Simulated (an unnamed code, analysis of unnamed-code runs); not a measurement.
**MgB2C2 (Pnnm): Mg_B, q = −1**

How does the lattice of MgB2C2 (Pnnm) respond to Mg_B at charge −1, and which states lie at the filling edge? The model is a cell of 60 host atoms with 1 B taken out and 1 Mg put in.

Method: plane-wave PAW DFT, PBEsol; relaxation and single points of a defect supercell at fixed charge in a uniform background, in the unnamed code.

**1. Set-up**

The cell holds 60 atoms: 13 Mg, 23 B and 24 C. Cell: a = 8.528 Å, b = 8.528 Å, c = 8.298 Å, α = 90.0°, β = 90.0°, γ = 65.6°. It derives from MgB2C2 (space group Pnnm). Nearest the centre at fractional (0.307, 0.423, 0.500): Mg25 at 0.00 Å, C35 at 1.57 Å, C57 at 1.59 Å, C37 at 1.59 Å, Mg21 at 2.42 Å, Mg44 at 2.44 Å, Mg24 at 2.44 Å, B51 at 2.71 Å. The cell carries charge −1.

Screening for the image-charge correction: ε∞ = (10.49, 6.47, 9.36), ε0 = (15.97, 10.30, 13.23), from a response run on this crystal (DFPT, PBEsol) at that run's own cell.

The cell's shortest repeat is 8.3 Å.

The run is spin-polarised, with the moment locked to 2 μB.

**2. Relaxation, PBEsol**

Random displacements of about 0.05 Å break the site symmetry at the start, so that the relaxation can reach a distorted minimum if there is one. Forces are taken at the zone centre alone. The cell holds 1 electron more than the neutral one, with a uniform background that keeps it neutral on the whole. The moment is locked at 2 μB to get this spin state; other moments, where tried, are runs of their own.

File qm1_M2.relax_smeared/input.yaml:

```yaml
crystal:
  lattice:
    - [4.61713647, 7.17054466, 0.0]
    - [-4.61713647, 7.17054466, 0.0]
    - [0.0, 0.0, 8.29776874]
  atoms:
    - { symbol: Mg, position: [0.0, 0.5, 0.16666667] }
    - { symbol: Mg, position: [0.5, 0.0, 0.16666667] }
    - { symbol: Mg, position: [0.0, 0.0, 0.0] }
    - { symbol: Mg, position: [0.5, 0.5, 0.0] }
    - { symbol: B, position: [0.30686821, 0.42273103, 0.16666667] }
    - { symbol: B, position: [0.80686821, 0.92273103, 0.16666667] }
    - { symbol: B, position: [0.19313179, 0.07726897, 0.16666667] }
    - { symbol: B, position: [0.69313179, 0.57726897, 0.16666667] }
    - { symbol: B, position: [0.42273103, 0.80686821, 0.0] }
    - { symbol: B, position: [0.92273103, 0.30686821, 0.0] }
    - { symbol: B, position: [0.07726897, 0.69313179, 0.0] }
    - { symbol: B, position: [0.57726897, 0.19313179, 0.0] }
    - { symbol: C, position: [0.002565, 0.21825059, 0.16666667] }
    - { symbol: C, position: [0.502565, 0.71825059, 0.16666667] }
    - { symbol: C, position: [0.497435, 0.28174941, 0.16666667] }
    - { symbol: C, position: [0.997435, 0.78174941, 0.16666667] }
    - { symbol: C, position: [0.21825059, 0.502565, 0.0] }
    - { symbol: C, position: [0.71825059, 0.002565, 0.0] }
    - { symbol: C, position: [0.28174941, 0.997435, 0.0] }
    - { symbol: C, position: [0.78174941, 0.497435, 0.0] }
    - { symbol: Mg, position: [0.0, 0.5, 0.5] }
    - { symbol: Mg, position: [0.5, 0.0, 0.5] }
    - { symbol: Mg, position: [0.0, 0.0, 0.33333333] }
    - { symbol: Mg, position: [0.5, 0.5, 0.33333333] }
    - { symbol: Mg, position: [0.30686821, 0.42273103, 0.5] }
    - { symbol: B, position: [0.80686821, 0.92273103, 0.5] }
    - { symbol: B, position: [0.19313179, 0.07726897, 0.5] }
    - { symbol: B, position: [0.69313179, 0.57726897, 0.5] }
    - { symbol: B, position: [0.42273103, 0.80686821, 0.33333333] }
    - { symbol: B, position: [0.92273103, 0.30686821, 0.33333333] }
    - { symbol: B, position: [0.07726897, 0.69313179, 0.33333333] }
    - { symbol: B, position: [0.57726897, 0.19313179, 0.33333333] }
    - { symbol: C, position: [0.002565, 0.21825059, 0.5] }
    - { symbol: C, position: [0.502565, 0.71825059, 0.5] }
    - { symbol: C, position: [0.497435, 0.28174941, 0.5] }
    - { symbol: C, position: [0.997435, 0.78174941, 0.5] }
    - { symbol: C, position: [0.21825059, 0.502565, 0.33333333] }
    - { symbol: C, position: [0.71825059, 0.002565, 0.33333333] }
    - { symbol: C, position: [0.28174941, 0.997435, 0.33333333] }
    - { symbol: C, position: [0.78174941, 0.497435, 0.33333333] }
    - { symbol: Mg, position: [0.0, 0.5, 0.83333333] }
    - { symbol: Mg, position: [0.5, 0.0, 0.83333333] }
    - { symbol: Mg, position: [0.0, 0.0, 0.66666667] }
    - { symbol: Mg, position: [0.5, 0.5, 0.66666667] }
    - { symbol: B, position: [0.30686821, 0.42273103, 0.83333333] }
    - { symbol: B, position: [0.80686821, 0.92273103, 0.83333333] }
    - { symbol: B, position: [0.19313179, 0.07726897, 0.83333333] }
    - { symbol: B, position: [0.69313179, 0.57726897, 0.83333333] }
    - { symbol: B, position: [0.42273103, 0.80686821, 0.66666667] }
    - { symbol: B, position: [0.92273103, 0.30686821, 0.66666667] }
    - { symbol: B, position: [0.07726897, 0.69313179, 0.66666667] }
    - { symbol: B, position: [0.57726897, 0.19313179, 0.66666667] }
    - { symbol: C, position: [0.002565, 0.21825059, 0.83333333] }
    - { symbol: C, position: [0.502565, 0.71825059, 0.83333333] }
    - { symbol: C, position: [0.497435, 0.28174941, 0.83333333] }
    - { symbol: C, position: [0.997435, 0.78174941, 0.83333333] }
    - { symbol: C, position: [0.21825059, 0.502565, 0.66666667] }
    - { symbol: C, position: [0.71825059, 0.002565, 0.66666667] }
    - { symbol: C, position: [0.28174941, 0.997435, 0.66666667] }
    - { symbol: C, position: [0.78174941, 0.497435, 0.66666667] }
  host:
    repeats: [1, 1, 3]
    atoms:
      - { symbol: Mg, position: [0.0, 0.5, 0.5] }
      - { symbol: Mg, position: [0.5, 0.0, 0.5] }
      # ... 18 more atoms of the perfect host
total_charge: -1
basis:
  ecutwfc: 420
  xc_grid: 2
hamiltonian:
  xc: pbesol
  pseudopotentials: { kind: paw, paw: { folder: soft_1 }, xc_functional: pbe }
kpoints:
  mp_grid: { grid: [1, 1, 1] }
magnetization:
  spin_polarized: true
  initial_magnetization: 2
  spin_locking: { lock_magnetization: hard }
scf:
  occupations: { method: fermi_dirac, width: 0.01 }
  max_iter: 60
output:
  forces: true
  charged_corrections:
    epsilon: [10.49, 6.47, 9.36]
    static_epsilon: [15.97, 10.3, 13.23]
    defect_position: [0.306868, 0.422731, 0.5]
relax:
  f_tol: 0.01
  max_steps: 80
  random_displacement: { amplitude: 0.05, seed: 6220 }
checkpoint:
  write: "../qm1_M2.relax_smeared.run"
  compress: false
  write_wavefunctions: true
  write_every: 100000
```

The run is started by

```console
$ dft run input.yaml --threads 4 --pin off --max-ram 7536MiB --backend cpu --events-out ev --progress --plain --runs-dir out
```

Numbers of over 12 decimals in the logs are rounded to 6 here.

Output:

```text
[... repeated set-up lines and file paths are left out, and long positions are rounded to six places ...]
Engine: dft, aarch64-unknown-linux-gnu
Pseudopotentials: kind: paw
Pseudopotential: Mg, paw, valence charge 10, recommended cutoff 420 eV (normal), soft_1/Mg.paw
Pseudopotential: B, paw, valence charge 3, recommended cutoff 420 eV (normal), soft_1/B.paw
Pseudopotential: C, paw, valence charge 4, recommended cutoff 420 eV (normal), soft_1/C.paw
Functional definition: PBEsol
  exchange = pbesol_x
  correlation = pbesol_c
Crystal: 60 atoms, lattice volume = 549.435 Å³
Basis set: ecut = 420 eV, 10723 PW (Γ), exchange–correlation on 120×120×120 points (8 copies of the dense FFT grid, shifted against one another)
Bands: 209, of which v1, the nominal top of the filled ones, is band 148 counted from 1 (147 counted from 0)
Symmetry: 1 space group operations
k-points: 1
Non-local potential: Mg, projectors of the file, l = 0: 3, l = 1: 2, l = 2: 1
Non-local potential: B, projectors of the file, l = 0: 2, l = 1: 2, l = 2: 1
Non-local potential: C, projectors of the file, l = 0: 2, l = 1: 2, l = 2: 1
PAW form: soft (Blöchl's): semilocal exchange-correlation on the pseudo side does not see the compensation charge
PAW frozen core: Mg, regenerated for the run's functional, and the local potential with it (the file was generated under x = pbe(κ = 0.804, μ = 0.219515), c = pbe(β = 0.066725))
PAW frozen core: B, regenerated for the run's functional, and the local potential with it (the file was generated under x = pbe(κ = 0.804, μ = 0.219515), c = pbe(β = 0.066725))
PAW frozen core: C, regenerated for the run's functional, and the local potential with it (the file was generated under x = pbe(κ = 0.804, μ = 0.219515), c = pbe(β = 0.066725))
PAW one-centre angular grid: Mg, 110 points (default); XC on 64 Gauss nodes
PAW one-centre angular grid: B, 110 points (default); XC on 64 Gauss nodes
PAW one-centre angular grid: C, 110 points (default); XC on 64 Gauss nodes
Initial density: superposition of atomic densities (chi_scale 0.1, normalization cell, long waves kept (reshape's long-wave potential 0.21 eV rms))
Starting moments: Σ|m| = 2 μB on 60 of 60 sites
Initial wavefunctions: pseudopotential atomic-orbital guess
Functional: x = pbesol(κ = 0.804, μ = 0.123457), c = pbesol(β = 0.046)
SCF iter   1: F=—  HF=-34304.859888 eV  |F-HF|=—  |Δ(HF+E_count)|=         —  Δρ=5.80e-2 (↑5.65e-2 ↓5.80e-2)  dr2=9.82e1  dr2_m=7.74e-2  M=2.000 μB ∫|m|=2.002 μB  β_m=0.30  ethr=3.10e-3  ⟨swp⟩=6.0  Hψ=1854  notcnv=0  defer=36
preconditioner: auto → Resta (q_TF=auto, 2.461 Å⁻¹)  ε∞=3.9  [insulator: Δε(μ)=0.059 eV  Ē_g=13.002 eV  σ=0.010 eV  W_gap=0.90  n_scr=148 (ndim 8)  ℏωp=22.0 eV  f_vac=0.000  D(μ)=9.88/eV (n_scr^D=66)  ε∞_Penn≈3.9]
spin=Collinear: Resta preconditioning applied to the charge; magnetization (m = ρ↑ − ρ↓) channel mixes plain (no charge-response kernel on spin).
SCF iter   2: F=—  HF=-34285.756760 eV  |F-HF|=—  |Δ(HF+E_count)|=    1.91e1  Δρ=3.52e-2 (↑3.52e-2 ↓3.48e-2)  dr2=3.55e1  dr2_m=5.07e-2  M=2.000 μB ∫|m|=2.012 μB  β_m=0.51  ethr=3.10e-3  ⟨swp⟩=2.5  Hψ=677  notcnv=0  defer=110
SCF iter   3: F=—  HF=-34274.785065 eV  |F-HF|=—  |Δ(HF+E_count)|=    1.10e1  Δρ=1.46e-2 (↑9.30e-3 ↓1.46e-2)  dr2=3.77e0  dr2_m=1.54e-1  M=2.000 μB ∫|m|=2.095 μB  β_m=0.61  ethr=3.10e-3  ⟨swp⟩=3.5  Hψ=523  notcnv=0  defer=110
SCF iter   4: F=—  HF=-34274.095982 eV  |F-HF|=—  |Δ(HF+E_count)|=   6.89e-1  Δρ=9.47e-3 (↑4.86e-3 ↓9.47e-3)  dr2=2.13e0  dr2_m=4.91e-2  M=2.000 μB ∫|m|=2.079 μB  β_m=0.55  ethr=1.27e-3  ⟨swp⟩=3.5  Hψ=630  notcnv=0  defer=108
SCF iter   5: F=—  HF=-34273.922372 eV  |F-HF|=—  |Δ(HF+E_count)|=   1.74e-1  Δρ=5.67e-3 (↑1.70e-3 ↓5.67e-3)  dr2=3.66e-1  dr2_m=4.05e-2  M=2.000 μB ∫|m|=2.141 μB  β_m=0.55  ethr=7.21e-4  ⟨swp⟩=3.0  Hψ=426  notcnv=0  defer=108
SCF iter   6: F=—  HF=-34273.897580 eV  |F-HF|=—  |Δ(HF+E_count)|=   2.48e-2  Δρ=3.53e-3 (↑9.60e-4 ↓3.53e-3)  dr2=1.25e-1  dr2_m=1.76e-2  M=2.000 μB ∫|m|=2.150 μB  β_m=0.78  ethr=1.24e-4  ⟨swp⟩=2.0  Hψ=495  notcnv=0  defer=108
SCF iter   7: F=—  HF=-34273.896264 eV  |F-HF|=—  |Δ(HF+E_count)|=   1.32e-3  Δρ=1.67e-3 (↑4.92e-4 ↓1.67e-3)  dr2=3.69e-2  dr2_m=3.23e-3  M=2.000 μB ∫|m|=2.167 μB  β_m=0.67  ethr=4.23e-5  ⟨swp⟩=3.5  Hψ=458  notcnv=0  defer=108
SCF iter   8: F=—  HF=-34273.894147 eV  |F-HF|=—  |Δ(HF+E_count)|=   2.12e-3  Δρ=7.82e-4 (↑2.18e-4 ↓7.82e-4)  dr2=6.78e-3  dr2_m=7.19e-4  M=2.000 μB ∫|m|=2.158 μB  β_m=0.58  ethr=1.24e-5  ⟨swp⟩=2.5  Hψ=493  notcnv=0  defer=108
SCF iter   9: F=—  HF=-34273.893744 eV  |F-HF|=—  |Δ(HF+E_count)|=   4.03e-4  Δρ=2.51e-4 (↑1.31e-4 ↓2.51e-4)  dr2=5.27e-4  dr2_m=1.22e-4  M=2.000 μB ∫|m|=2.163 μB  β_m=0.76  ethr=2.29e-6  ⟨swp⟩=2.0  Hψ=409  notcnv=0  defer=108
SCF iter  10: F=—  HF=-34273.894017 eV  |F-HF|=—  |Δ(HF+E_count)|=   2.73e-4  Δρ=1.01e-4 (↑2.93e-5 ↓1.01e-4)  dr2=9.72e-5  dr2_m=1.45e-5  M=2.000 μB ∫|m|=2.163 μB  β_m=0.73  ethr=1.78e-7  ⟨swp⟩=2.0  Hψ=543  notcnv=0  defer=108
SCF iter  11: F=—  HF=-34273.894016 eV  |F-HF|=—  |Δ(HF+E_count)|=   1.45e-6  Δρ=2.45e-5 (↑1.59e-5 ↓2.45e-5)  dr2=5.51e-6  dr2_m=1.37e-6  M=2.000 μB ∫|m|=2.163 μB  β_m=0.76  ethr=3.28e-8  ⟨swp⟩=2.0  Hψ=488  notcnv=0  defer=108
SCF iter  12: F=—  HF=-34273.894016 eV  |F-HF|=—  |Δ(HF+E_count)|=   6.72e-7  Δρ=1.06e-5 (↑4.46e-6 ↓1.06e-5)  dr2=8.12e-7  dr2_m=2.14e-7  M=2.000 μB ∫|m|=2.163 μB  β_m=0.82  ethr=8.45e-10  ⟨swp⟩=4.0  Hψ=1117  notcnv=0
SCF iter  13: F=—  HF=-34273.894017 eV  |F-HF|=—  |Δ(HF+E_count)|=   1.35e-7  Δρ=4.52e-6 (↑1.31e-6 ↓4.52e-6)  dr2=1.71e-7  dr2_m=3.03e-8  M=2.000 μB ∫|m|=2.163 μB  β_m=0.85  ethr=2.74e-10  ⟨swp⟩=3.0  Hψ=854  notcnv=0
SCF iter  14: F=-34273.894017 eV  HF=-34273.894017 eV  |F-HF|=7.71e-9  |Δ(HF+E_count)|=  1.82e-10  Δρ=9.03e-7 (↑4.94e-7 ↓9.03e-7)  dr2=1.16e-8  dr2_m=1.24e-9  M=2.000 μB ∫|m|=2.163 μB  ethr=5.78e-11  ⟨swp⟩=2.5  Hψ=699  notcnv=0
SCF 1 converged in 14 iterations: F = -34273.894017 eV  dr2 = 1.16e-8
  greatest PAW one-centre occupation: 1.005 electrons in one spin orbital (limit 2), on the Mg atom at site 24 (counted from 0), in its partial waves of l = 1
relax step   1: F+E_penalty+E_count = -34273.89401655 eV  Δ(F+E_penalty+E_count) = +0.000e0 eV  max|allowed force component| = 1.371e1 eV/Å  Δτ_max = 0.0000 Å  (14 SCF iters, dr2 threshold 2.50e-6 eV, accepted)
[... the SCF cycles and remarks between the steps are left out from here to the last step ...]
relax step   2: F+E_penalty+E_count = -34280.00928590 eV  Δ(F+E_penalty+E_count) = -6.115e0 eV  max|allowed force component| = 6.341e0 eV/Å  Δτ_max = 0.1843 Å  (7 SCF iters, dr2 threshold 1.00e-4 eV, accepted)
relax step   3: F+E_penalty+E_count = -34282.80268382 eV  Δ(F+E_penalty+E_count) = -2.793e0 eV  max|allowed force component| = 2.069e0 eV/Å  Δτ_max = 0.1948 Å  (6 SCF iters, dr2 threshold 1.00e-4 eV, accepted)
relax step   4: F+E_penalty+E_count = -34283.54904566 eV  Δ(F+E_penalty+E_count) = -7.464e-1 eV  max|allowed force component| = 1.484e0 eV/Å  Δτ_max = 0.1963 Å  (5 SCF iters, dr2 threshold 1.00e-4 eV, accepted)
relax step   5: F+E_penalty+E_count = -34284.01602002 eV  Δ(F+E_penalty+E_count) = -4.670e-1 eV  max|allowed force component| = 1.171e0 eV/Å  Δτ_max = 0.2000 Å  (5 SCF iters, dr2 threshold 1.00e-4 eV, accepted)
relax step   6: F+E_penalty+E_count = -34284.40321899 eV  Δ(F+E_penalty+E_count) = -3.872e-1 eV  max|allowed force component| = 6.173e-1 eV/Å  Δτ_max = 0.1947 Å  (6 SCF iters, dr2 threshold 1.00e-4 eV, accepted)
relax step   7: F+E_penalty+E_count = -34284.65073751 eV  Δ(F+E_penalty+E_count) = -2.475e-1 eV  max|allowed force component| = 2.291e-1 eV/Å  Δτ_max = 0.2000 Å  (6 SCF iters, dr2 threshold 1.00e-4 eV, accepted)
relax step   8: F+E_penalty+E_count = -34284.55583621 eV  Δ(F+E_penalty+E_count) = +9.490e-2 eV  max|allowed force component| = 6.183e-1 eV/Å  Δτ_max = 0.1065 Å  (7 SCF iters, dr2 threshold 7.23e-6 eV, rejected (line search))
relax step   9: F+E_penalty+E_count = -34284.68654145 eV  Δ(F+E_penalty+E_count) = -3.580e-2 eV  max|allowed force component| = 4.830e-2 eV/Å  Δτ_max = 0.0532 Å  (8 SCF iters, accepted)
relax step  10: F+E_penalty+E_count = -34284.68876201 eV  Δ(F+E_penalty+E_count) = -2.221e-3 eV  max|allowed force component| = 1.333e-2 eV/Å  Δτ_max = 0.0169 Å  (6 SCF iters, dr2 threshold 1.46e-7 eV, accepted)
SCF iter   1: F=—  HF=-34284.688735 eV  |F-HF|=—  |Δ(HF+E_count)|=         —  Δρ=1.21e-4 (↑1.15e-4 ↓1.21e-4)  dr2=2.24e-4  dr2_m=1.40e-6  M=2.000 μB ∫|m|=2.236 μB  β_m=0.30  ethr=9.23e-7  ⟨swp⟩=4.0  Hψ=889  notcnv=0  defer=109
SCF iter   2: F=—  HF=-34284.688718 eV  |F-HF|=—  |Δ(HF+E_count)|=   1.65e-5  Δρ=8.51e-5 (↑8.09e-5 ↓8.51e-5)  dr2=1.03e-4  dr2_m=7.31e-7  M=2.000 μB ∫|m|=2.236 μB  β_m=0.62  ethr=7.58e-8  ⟨swp⟩=1.0  Hψ=482  notcnv=0  defer=109
SCF iter   3: F=—  HF=-34284.688672 eV  |F-HF|=—  |Δ(HF+E_count)|=   4.65e-5  Δρ=9.52e-6 (↑9.14e-6 ↓9.52e-6)  dr2=1.19e-6  dr2_m=1.07e-8  M=2.000 μB ∫|m|=2.236 μB  β_m=0.66  ethr=3.48e-8  ⟨swp⟩=2.0  Hψ=483  notcnv=0  defer=109
SCF iter   4: F=—  HF=-34284.688882 eV  |F-HF|=—  |Δ(HF+E_count)|=   2.10e-4  Δρ=3.00e-6 (↑2.84e-6 ↓3.00e-6)  dr2=1.43e-7  dr2_m=1.34e-9  M=2.000 μB ∫|m|=2.236 μB  β_m=0.78  ethr=3.38e-11  ⟨swp⟩=4.0  Hψ=1224  notcnv=0
SCF iter   5: F=-34284.688882 eV  HF=-34284.688882 eV  |F-HF|=1.34e-8  |Δ(HF+E_count)|=   1.26e-8  Δρ=8.67e-7 (↑7.81e-7 ↓8.67e-7)  dr2=2.28e-8  dr2_m=1.61e-10  M=2.000 μB ∫|m|=2.236 μB  ethr=3.38e-11  ⟨swp⟩=3.5  Hψ=995  notcnv=0
SCF 11 converged in 5 iterations: F = -34284.688882 eV  dr2 = 2.28e-8
relax step  11: F+E_penalty+E_count = -34284.68888150 eV  Δ(F+E_penalty+E_count) = -1.195e-4 eV  max|allowed force component| = 5.259e-3 eV/Å  Δτ_max = 0.0030 Å  (5 SCF iters, accepted)
NSCF: frozen V_eff on 1 k-points
the band table was solved once a step of the walk had ended and its energy, with any forces and stress, was formed, with the checks that follow a solve (1834 applications of the Hamiltonian). They found nothing against the state; [...]
SCF converged after 5 iterations
Magnetization: 2.0000 μB (149.0000 up, 147.0000 down)
Absolute magnetization: 2.2348 μB (∫|ρ↑−ρ↓|, with the PAW one-centre terms)
Spin contamination: 0.0053 ħ² per cell (⟨S²⟩ above its minimum at these occupations)
Per-site moments (μB) at R_I (Å): [(0.00287701, 0.912214), (0.00207194, 0.953812), (0.000835026, 0.950207), [... 57 left out ...]
Free energy (F): -34284.688882 eV
Harris-Foulkes:  -34284.688882 eV  (|F-HF|=1.34e-8)
Internal energy: -34284.688260 eV  (E = F + TS)
E sigma→0 (E₀):  -34284.688571 eV
Entropy (-TS):   -0.000622 eV (-0.010 meV/atom)
Fermi energy:    9.371865 (↑ 9.510049, ↓ 8.899995) eV
--- Per-component energies (eV) ---
  E_band       = -3917.049719
  E_kinetic    = 4200.350974
  E_local      = -24769.400119  (includes V_loc(G=0)·N_el)
  E_nonlocal   = 3285.773390
  E_hartree    = 8449.608081
  E_xc         = -2243.666777
  E_vxc        = -2756.371777  (∫ρ·V_xc dr)
  E_paw        = -7789.627760  (= ΣΔE_a)
  E_vpaw       = -776.615843  (= ΣTr[D̂ρ^β])
  E_aug_tail   = -0.001203  (compensation charges beyond the density's cutoff)
  E_ewald      = -15419.334818
  E_core_change = 1.609973  (= ΣΔE_core)
  E_smearing   = -0.000622  (= −TS)
  E_closure    = 0.000000  (closes the sum)
  E_deformation_potential = -16.776560  (in the stress; not in F)
  Σ components = -34284.688882   (vs F -34284.688882, Δ=0.00e0)
--- Forces (eV/Å), atoms counted from 1 ---
  atom   1  Mg    -0.00111661    -0.00026159    -0.00206689
  atom   2  Mg     0.00022013     0.00195875    -0.00080809
  [... 18 atoms left out ...]
  atom  21  Mg     0.00046900    -0.00054838    -0.00056580
  [... 2 atoms left out ...]
  atom  24  Mg    -0.00178484     0.00001311    -0.00112192
  atom  25  Mg     0.00054744     0.00071729     0.00011003
  [... 5 atoms left out ...]
  atom  31  B     -0.00132612     0.00291859    -0.00051752
  atom  32  B      0.00250803     0.00316609    -0.00109169
  [... 2 atoms left out ...]
  atom  35  C      0.00451454    -0.00227258     0.00054348
  [... 1 atom left out ...]
  atom  37  C      0.00411941    -0.00198315     0.00525849
  [... 6 atoms left out ...]
  atom  44  Mg    -0.00044198    -0.00048694     0.00120430
  [... 6 atoms left out ...]
  atom  51  B     -0.00291453     0.00480034     0.00008575
  [... 5 atoms left out ...]
  atom  57  C      0.00496240    -0.00171792    -0.00445873
  [... 3 atoms left out ...]
  max |Σ_I F_I| component: 4.39e-5 eV/Å
--- Charged-cell corrections in eV (Makov–Payne, q = -1.000 e, ε = [15.970, 10.300, 13.230]) ---
  F (periodic)     = -34284.688882  (uncorrected; the corrections below are reported, never added to it)
  E_corr1          = +0.193788  (monopole, q²α_M/2ε̄L, of the cell on which ε is isotropic)
  F Makov-Payne    = -34284.495093  (F + E_corr1; no measured alignment; for a localised charge, not one spread in a band: unchecked)
  no potential alignment in this run, which stands beside a crystal: run the host's input off dft write-host-input, and read the two finished runs by dft place-levels (neither reads a slab, a wire or a sheet, whose cell leaves a vacuum)
--- Band table (eV) ---
  k-point 0 ↑: bands = ["-66.8407", "-66.7171", "-66.7135", "-66.6496", [... 201 left out ...] "17.1123", "17.1196", "17.1956", "17.3443"]
  k-point 0 ↓: bands = ["-66.8409", "-66.7168", "-66.7132", "-66.6492", [... 201 left out ...] "17.1468", "17.1820", "17.2240", "17.3847"]
--- Relaxed structure (11 steps of the walk, 10 accepted, 0 SCFs on fresh bases) ---
  F+E_penalty+E_count = -34284.68888150 eV   max|allowed force component| = 5.259e-3 eV/Å
  atoms:
    - { symbol: Mg, position: [-0.012473, 0.513298, 0.166511] }
    - { symbol: Mg, position: [0.503875, -0.000267, 0.169800] }
    [... 18 atoms left out ...]
    - { symbol: Mg, position: [-0.030950, 0.542376, 0.500725] }
    [... 2 atoms left out ...]
    - { symbol: Mg, position: [0.474344, 0.504385, 0.339385] }
    - { symbol: Mg, position: [0.292920, 0.304818, 0.500686] }
    [... 5 atoms left out ...]
    - { symbol: B, position: [0.089241, 0.694868, 0.331504] }
    - { symbol: B, position: [0.594596, 0.190659, 0.335759] }
    [... 2 atoms left out ...]
    - { symbol: C, position: [0.549229, 0.281121, 0.500693] }
    [... 1 atom left out ...]
    - { symbol: C, position: [0.204142, 0.502100, 0.319638] }
    [... 6 atoms left out ...]
    - { symbol: Mg, position: [0.474206, 0.504493, 0.661913] }
    [... 6 atoms left out ...]
    - { symbol: B, position: [0.089301, 0.694904, 0.669859] }
    [... 5 atoms left out ...]
    - { symbol: C, position: [0.204135, 0.502071, 0.681744] }
    [... 3 atoms left out ...]
```

Wall time 49 s (4 threads of Arm Neoverse V2, shared host); peak memory 0.97 GiB; 3.1 min of CPU time.

[end of part 1 of 2]

[Logs are printed without paths, hosts, clocks, repeated set-up lines and the standing remarks that a program may print on its own settings, such as how far it seeks lower states.]

[Hosts, paths, dates, database ids (printed as entryN), source tags and the programs' standing remarks are cut or masked in the printed files.]

[A defect's name tells the site on which it was built; relaxed atoms can leave that site.]

[For some hosts the program warned that the k-mesh of the response run may be too coarse for force constants and the static dielectric constant; such warnings are not shown here.]
